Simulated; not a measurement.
# Charge state −2 of Rb_Al in AlN (F-43m), part 2 of 2

How does the lattice of AlN (F-43m) respond to Rb_Al at charge −2, and which states lie at the filling edge? The model is a cell of 54 host atoms with 1 Al taken out and 1 Rb put in.

Plane-wave PAW DFT, r2SCAN; relaxation and single points of a defect supercell at fixed charge in a uniform background.

So far: Starting point; Relaxation, r2SCAN.

## (3) Single point

Level of this step: plane-wave PAW DFT, r2SCAN; single point of a charged defect supercell on the structure relaxed with r2SCAN; PAW set soft_1.

The relaxed structure is kept and the sampling changed to a 2×2×2 shifted mesh. This run also reports how far each state near the gap is spread.

The sampling is now a 2×2×2 shifted mesh.

qm2.point/input.yaml reads:

```yaml
crystal:
  checkpoint: "../qm2.relax.run"
  host: checkpoint
total_charge: -2
basis:
  ecutwfc: 500
  xc_grid: 2
hamiltonian:
  xc: r2scan
  pseudopotentials: { kind: paw, paw: { folder: soft_1 } }
kpoints:
  mp_grid: { grid: [2, 2, 2], shift: [0.5, 0.5, 0.5] }
scf:
  occupations: { method: fermi_dirac, width: 0.01 }
  max_iter: 80
output:
  forces: true
  eigenvalues: true
  charged_corrections:
    epsilon: 4.64
    static_epsilon: 8.51
    defect_position: [0.333333, 0.666667, 0.666667]
  eigenstates: { localisation: true }
  populations: true
  band_densities: [{ bands: [v1, v1] }, { bands: [c1, c1] }]
  write_density: true
  write_potential: true
  volumetric_format: npy
  elf: true
checkpoint:
  read: "../qm2.relax.run"
  write: "../qm2.point.run"
  compress: false
  write_wavefunctions: false
  write_every: 100000
```

The run is started by

```console
$ dft run input.yaml --threads 4 --pin off --max-ram 7536MiB --backend cpu --events-out ev --progress --plain --runs-dir out
```

Numbers of over 12 decimals in the logs are rounded to 6 here.

The log of the run:

```text
[...]
crystal.checkpoint: the structure is that of <dir>, a `relax` run, at its step 9: its result, under r2scan at a charge of -2 e; 54 atoms read, 0 with a starting moment; crystal.structure_sha256 for this input is
[...]
Crystal: 54 atoms, lattice volume = 563.102 Å³
Basis set: ecut = 500 eV, 14331 PW (Γ), exchange–correlation on 144×144×144 points (8 copies of the dense FFT grid, shifted against one another)
Bands: 166, of which v1, the nominal top of the filled ones, is band 112 counted from 1 (111 counted from 0)
Symmetry: 1 space group operations
[...]
k-points: 4 of 8 (time reversal used)
[...]
SCF iter   7: F=-27776.050724 eV  HF=-27776.050724 eV  |F-HF|=8.43e-9  |Δ(HF+E_count)|=   7.44e-9  Δρ=1.75e-6  dr2=1.62e-8  dr2_τ=2.58e-9  ethr=4.46e-11  ⟨swp⟩=13.8  Hψ=4564  notcnv=0
SCF 1 converged in 7 iterations: F = -27776.050724 eV  dr2 = 1.62e-8
[...]
SCF converged after 7 iterations
Free energy (F): -27776.050724 eV
[...]
Internal energy: -27776.050724 eV  (E = F + TS)
E sigma→0 (E₀):  -27776.050724 eV
Fermi energy:    10.222897 eV
[...]
--- Forces (eV/Å), atoms counted from 1 ---
  atom   1  Al     0.03085395     0.04762814     0.05025959
  atom   2  N     -0.03995782    -0.03929247    -0.04017396
  [... 15 atoms left out ...]
  atom  18  N     -0.09961081    -0.04463523    -0.04132382
  [... 2 atoms left out ...]
  atom  21  Al     0.00692818     0.00881942     0.03691034
  [... 1 atom left out ...]
  atom  23  Al     0.04358231     0.00012375     0.04554307
  [... 6 atoms left out ...]
  atom  30  N     -0.04905548    -0.09519266    -0.05248426
  atom  31  Al     0.04479314     0.04405587     0.00127419
  [... 2 atoms left out ...]
  atom  34  N     -0.04479433    -0.04825041    -0.09736163
  atom  35  Rb     0.19631796     0.18561857     0.19409148
  atom  36  N     -0.15664974    -0.16127939    -0.16279506
  [... 14 atoms left out ...]
  atom  51  Al     0.00555105     0.00605565     0.03894099
  [... 1 atom left out ...]
  atom  53  Al    -0.00172434     0.04678107     0.04697843
  [... 1 atom left out ...]
  max |Σ_I F_I| component: 2.69e-3 eV/Å
--- Charged-cell corrections in eV (Makov–Payne, q = -2.000 e, ε = 4.640 of the electrons, 8.510 with the ions) ---
[...]
E_corr1          = +2.170906  (monopole, q²α_M/2εL)
  F Makov-Payne    = n/a  (the rows are of the electrons' constant alone; dft place-levels tells what screens the charge)
[...]
--- Band table (eV) ---
[...]
[... further k-points left out ...]
--- Löwdin populations: 54 sites ---
  site symbol       q [e]
     0     Al      1.9100
     1      N      6.0564
  [... 15 atoms left out ...]
    17      N      6.1947
  [... 2 atoms left out ...]
    20     Al      1.9324
  [... 1 atom left out ...]
    22     Al      1.9311
  [... 6 atoms left out ...]
    29      N      6.1948
    30     Al      1.9311
  [... 2 atoms left out ...]
    33      N      6.1947
    34     Rb      7.9156
    35      N      6.1901
  [... 14 atoms left out ...]
    50     Al      1.9323
  [... 1 atom left out ...]
    52     Al      1.9310
  [... 1 atom left out ...]
  spilling = 0.008813 (of n_electrons = 224.000000)
--- Band densities, each state counted as filled ---
  window                                       electrons  max residual (eV)  cut levels
  bands: [v1, v1]                               2.000000             1.3e-9           0
  bands: [c1, c1]                               2.000000             1.7e-4           0
```

Elapsed: 37 s, on 4 threads of Arm Neoverse V2, shared host; peak memory 2.5 GiB; 2.4 min of CPU time.

Under r2SCAN at a 2×2×2 shifted mesh the largest force component on this structure is 0.20 eV/Å, so it isn't at rest in these settings.

States next to the filling edge at the first k-point, on the run's own zero (eigenstates.tsv). The participation number counts the atoms that a state is spread over, of 54; bands count from 0.

```tsv
spin	band	energy (eV)	occupation	participation	largest share on	share
both	106	6.941	2.00	17.8	N36	0.14
both	107	6.942	2.00	17.7	N36	0.14
both	108	7.568	2.00	7.5	N30	0.19
both	109	8.682	2.00	3.4	N36	0.52
both	110	8.919	2.00	4.5	N34	0.35
both	111	8.922	2.00	4.5	N18	0.42
both	112	11.933	0.00	47.3	Al9	0.04
both	113	12.132	0.00	46.0	Al27	0.04
both	114	12.133	0.00	46.0	Al11	0.04
both	115	12.218	0.00	51.1	N44	0.03
both	116	12.783	0.00	43.5	Al19	0.03
```

Under r2SCAN at the first k-point of a 2×2×2 shifted mesh, the highest filled state is spread over 5 of 54 atoms, and the lowest empty one, 3.01 eV above it, is spread over 47 of 54 atoms.

Valence electrons by atom (Löwdin), nearest atoms first, with the excess over far atoms of the same element, which can also hold differences between inequivalent host sites (the log counts sites from 0):

```tsv
atom	distance from the centre (Å)	electrons	excess
Rb35	0.04	7.916	-
N36	2.32	6.190	0.122
N34	2.34	6.195	0.127
N30	2.34	6.195	0.127
N18	2.34	6.195	0.127
Al23	3.11	1.931	0.027
Al53	3.11	1.931	0.027
Al31	3.11	1.931	0.027
```

Smooth density of the highest filled band in the ac plane at fractional y = 0.667, through the centre, with atoms of Al and Rb within 0.45 Å of it.

Values in Å⁻³, 13 rows by 16 columns, each cell a mean:
```
0.001 0.003 0.001 0.000 0.000 0.000 0.000 0.001 0.001 0.000 0.000 0.000 0.000 0.001 0.002 0.003
0.005 0.018 0.009 0.002 0.002 0.001 0.001 0.001 0.001 0.000 0.001 0.000 0.001 0.001 0.005 0.013
0.006 0.056 0.040 0.009 0.023 0.011 0.001 0.002 0.002 0.001 0.002 0.004 0.003 0.004 0.002 0.009
0.002 0.030 0.041 0.009 0.046 0.029 0.009 0.003 0.001 0.001 0.001 0.003 0.002 0.004 0.003 0.001
0.000 0.006 0.011 0.004 0.007 0.015 0.064 0.028 0.004 0.001 0.000 0.000 0.001 0.000 0.001 0.001
0.000 0.000 0.001 0.001 0.001 0.004 0.026 0.024 0.006 0.001 0.000 0.000 0.000 0.000 0.000 0.000
0.000 0.000 0.000 0.000 0.003 0.011 0.024 0.021 0.007 0.002 0.000 0.000 0.000 0.000 0.000 0.000
0.000 0.000 0.000 0.000 0.001 0.006 0.021 0.034 0.015 0.004 0.001 0.000 0.000 0.000 0.000 0.000
0.000 0.000 0.000 0.000 0.000 0.000 0.001 0.004 0.006 0.002 0.000 0.000 0.000 0.000 0.000 0.000
0.000 0.000 0.000 0.000 0.000 0.001 0.001 0.003 0.006 0.004 0.002 0.004 0.002 0.000 0.000 0.000
0.000 0.000 0.000 0.000 0.000 0.001 0.003 0.002 0.001 0.001 0.003 0.011 0.006 0.000 0.000 0.000
0.000 0.000 0.000 0.000 0.000 0.001 0.001 0.002 0.001 0.000 0.001 0.003 0.004 0.008 0.004 0.001
0.000 0.000 0.000 0.000 0.000 0.000 0.002 0.003 0.001 0.000 0.000 0.000 0.003 0.009 0.006 0.001
```
Columns run along a (9.3 Å), rows up along c (9.3 Å). Atoms in or near the plane, at fractional coordinates: Al at (0.99, 0.00), Al at (0.00, 0.33), Al at (0.99, 0.67), Al at (0.34, 0.00), Al at (0.34, 0.33), Rb at (0.33, 0.67), Al at (0.67, 0.00), Al at (0.67, 0.33), Al at (0.67, 0.67).

Smooth density of the lowest empty band in the ac plane at fractional y = 0.667, through the centre, with atoms of Al and Rb within 0.45 Å of it.

Ten steps, logarithmic in the rise over the least value, from '0' (0.02 × 1e-2 Å⁻³) to '9' (1.16 × 1e-2 Å⁻³), each cell a mean:
```
15788888623667786325776653
46888888864567788656777665
46778888876456788766777665
24566666666424677766677664
33443433444422566655566665
45541566664245555544544554
36763588897446653246766532
16776479788656775137888862
25887557888646887537999997
65788755798536888756899998
74688876567546888865789998
75578887643346788875578998
75567888865346788876557888
65565678876546788765555677
43555455666544666543565544
03677765224432442026777762
24788888622554554137899986
64789999853566665447999998
75578999974567766546899999
76567999985467777654689999
76556799986466777666468999
64554578876556666667646888
43566555554456654456654455
04778775213567763025665530
```
Columns run along a (9.3 Å), rows up along c (9.3 Å). Atoms in or near the plane, at fractional coordinates: Al at (0.99, 0.00), Al at (0.00, 0.33), Al at (0.99, 0.67), Al at (0.34, 0.00), Al at (0.34, 0.33), Rb at (0.33, 0.67), Al at (0.67, 0.00), Al at (0.67, 0.33), Al at (0.67, 0.67).

ELF in the ac plane at fractional y = 0.667, through the centre, with atoms of Al and Rb within 0.45 Å of it. It is the smooth field of the valence electrons, not physical close to the nuclei.

Values, 13 rows by 16 columns, each cell a mean:
```
0.14 0.15 0.28 0.30 0.14 0.09 0.15 0.24 0.25 0.17 0.10 0.12 0.19 0.25 0.18 0.16
0.74 0.68 0.26 0.07 0.10 0.41 0.73 0.70 0.42 0.13 0.44 0.75 0.68 0.32 0.15 0.56
0.77 0.78 0.37 0.35 0.65 0.38 0.48 0.76 0.76 0.39 0.36 0.78 0.79 0.75 0.34 0.42
0.35 0.70 0.35 0.48 0.73 0.61 0.51 0.40 0.71 0.43 0.07 0.50 0.79 0.80 0.61 0.05
0.05 0.17 0.19 0.35 0.75 0.32 0.71 0.54 0.22 0.21 0.05 0.05 0.32 0.49 0.41 0.06
0.57 0.58 0.32 0.10 0.41 0.65 0.68 0.57 0.12 0.10 0.40 0.60 0.50 0.22 0.09 0.26
0.74 0.81 0.75 0.43 0.12 0.23 0.31 0.31 0.25 0.15 0.50 0.79 0.80 0.68 0.28 0.31
0.54 0.81 0.80 0.77 0.21 0.28 0.73 0.78 0.76 0.34 0.20 0.70 0.80 0.82 0.63 0.10
0.08 0.40 0.63 0.63 0.17 0.06 0.29 0.69 0.74 0.45 0.05 0.14 0.53 0.65 0.54 0.05
0.32 0.32 0.22 0.15 0.15 0.26 0.28 0.27 0.33 0.24 0.16 0.29 0.29 0.19 0.14 0.18
0.75 0.81 0.66 0.26 0.21 0.65 0.81 0.71 0.34 0.12 0.44 0.79 0.79 0.54 0.17 0.34
0.68 0.80 0.80 0.70 0.20 0.51 0.80 0.79 0.77 0.33 0.32 0.77 0.78 0.80 0.54 0.17
0.18 0.64 0.75 0.74 0.20 0.10 0.45 0.73 0.76 0.40 0.06 0.31 0.71 0.76 0.57 0.04
```
Columns run along a (9.3 Å), rows up along c (9.3 Å). Atoms in or near the plane, at fractional coordinates: Al at (0.99, 0.00), Al at (0.00, 0.33), Al at (0.99, 0.67), Al at (0.34, 0.00), Al at (0.34, 0.33), Rb at (0.33, 0.67), Al at (0.67, 0.00), Al at (0.67, 0.33), Al at (0.67, 0.67).

From the caveats of place-levels on the r2SCAN run of this state at a 2×2×2 shifted mesh, each cut to its opening words:

- charge −2: it parts from the run that its charge is read beside by 2 carriers, of which the mean alone is read, by its potential at epsilon 4.64, taken for that of held [...]
- charge −2: its alignment with the host at atomic sites is doubtful: the mean over the far sites moves by +0.6061 eV from their farther parts to their nearer, more than [...]

## (4) Summary of results

```yaml
charge: −2
total_moment: none, the run has no spin polarisation
energy_gained_in_the_first_finished_relaxation_of_this_state_as_set_up: 9.93 eV, from the randomly displaced start
largest_displacement_from_the_ideal_sites: 0.45 Å
neighbours_of_rb35: N 2.33, N 2.33, N 2.33, N 2.36, Al 3.09, Al 3.09, Al 3.09, Al 3.12, Al 3.12, Al 3.12, Al 3.12, Al 3.12, Al 3.12, Al 3.14 Å
correction_by_place_levels_image_charge_and_alignment_r2scan: 0.48 eV
move_of_rb35_off_its_site: 0.04 Å
highest_filled_state_at_the_first_k_point: spread over 5 of 54 atoms
lowest_empty_state_at_the_first_k_point: 3.01 eV above it, spread over 47 of 54 atoms
```

What this shows: At charge −2 the cell relaxes by 9.93 eV from its start (a figure that depends in part on that start) in its first finished relaxation; after the last one (r2SCAN) atoms stand up to 0.45 Å from the ideal sites; at the first k-point the highest filled state is spread over 5 of 54 atoms and the lowest empty one lies 3.01 eV above it. place-levels (r2SCAN) holds charge −2 at 0 μB, and puts (−1/−2) at 2.96 eV above the valence top, with a gap of 3.92 eV. The energy fell by 9.932 eV from the randomly displaced start; against the sites as typed, N18 ends farthest off, by 0.45 Å. Against a neutral run at the same places, place-levels reads the difference in charge as narrow (1.19 Å where it is widest against the cell, wide from 1.31 Å); the carrier so read can be that of either run. Keep in mind: r2SCAN makes the gap too small and tends to spread out bound carriers; force components of up to 0.20 eV/Å remain in a run at the final settings.

[Logs are printed without paths, hosts, clocks, repeated set-up lines and the standing remarks that a program may print on its own settings, such as how far it seeks lower states.]

[Hosts, paths, dates, database ids (printed as entryN), source tags and the programs' standing remarks are cut or masked in the printed files.]

[A defect's name tells the site on which it was built; relaxed atoms can leave that site.]

[For some hosts the program warned that the k-mesh of the response run may be too coarse for force constants and the static dielectric constant; such warnings are not shown here.]
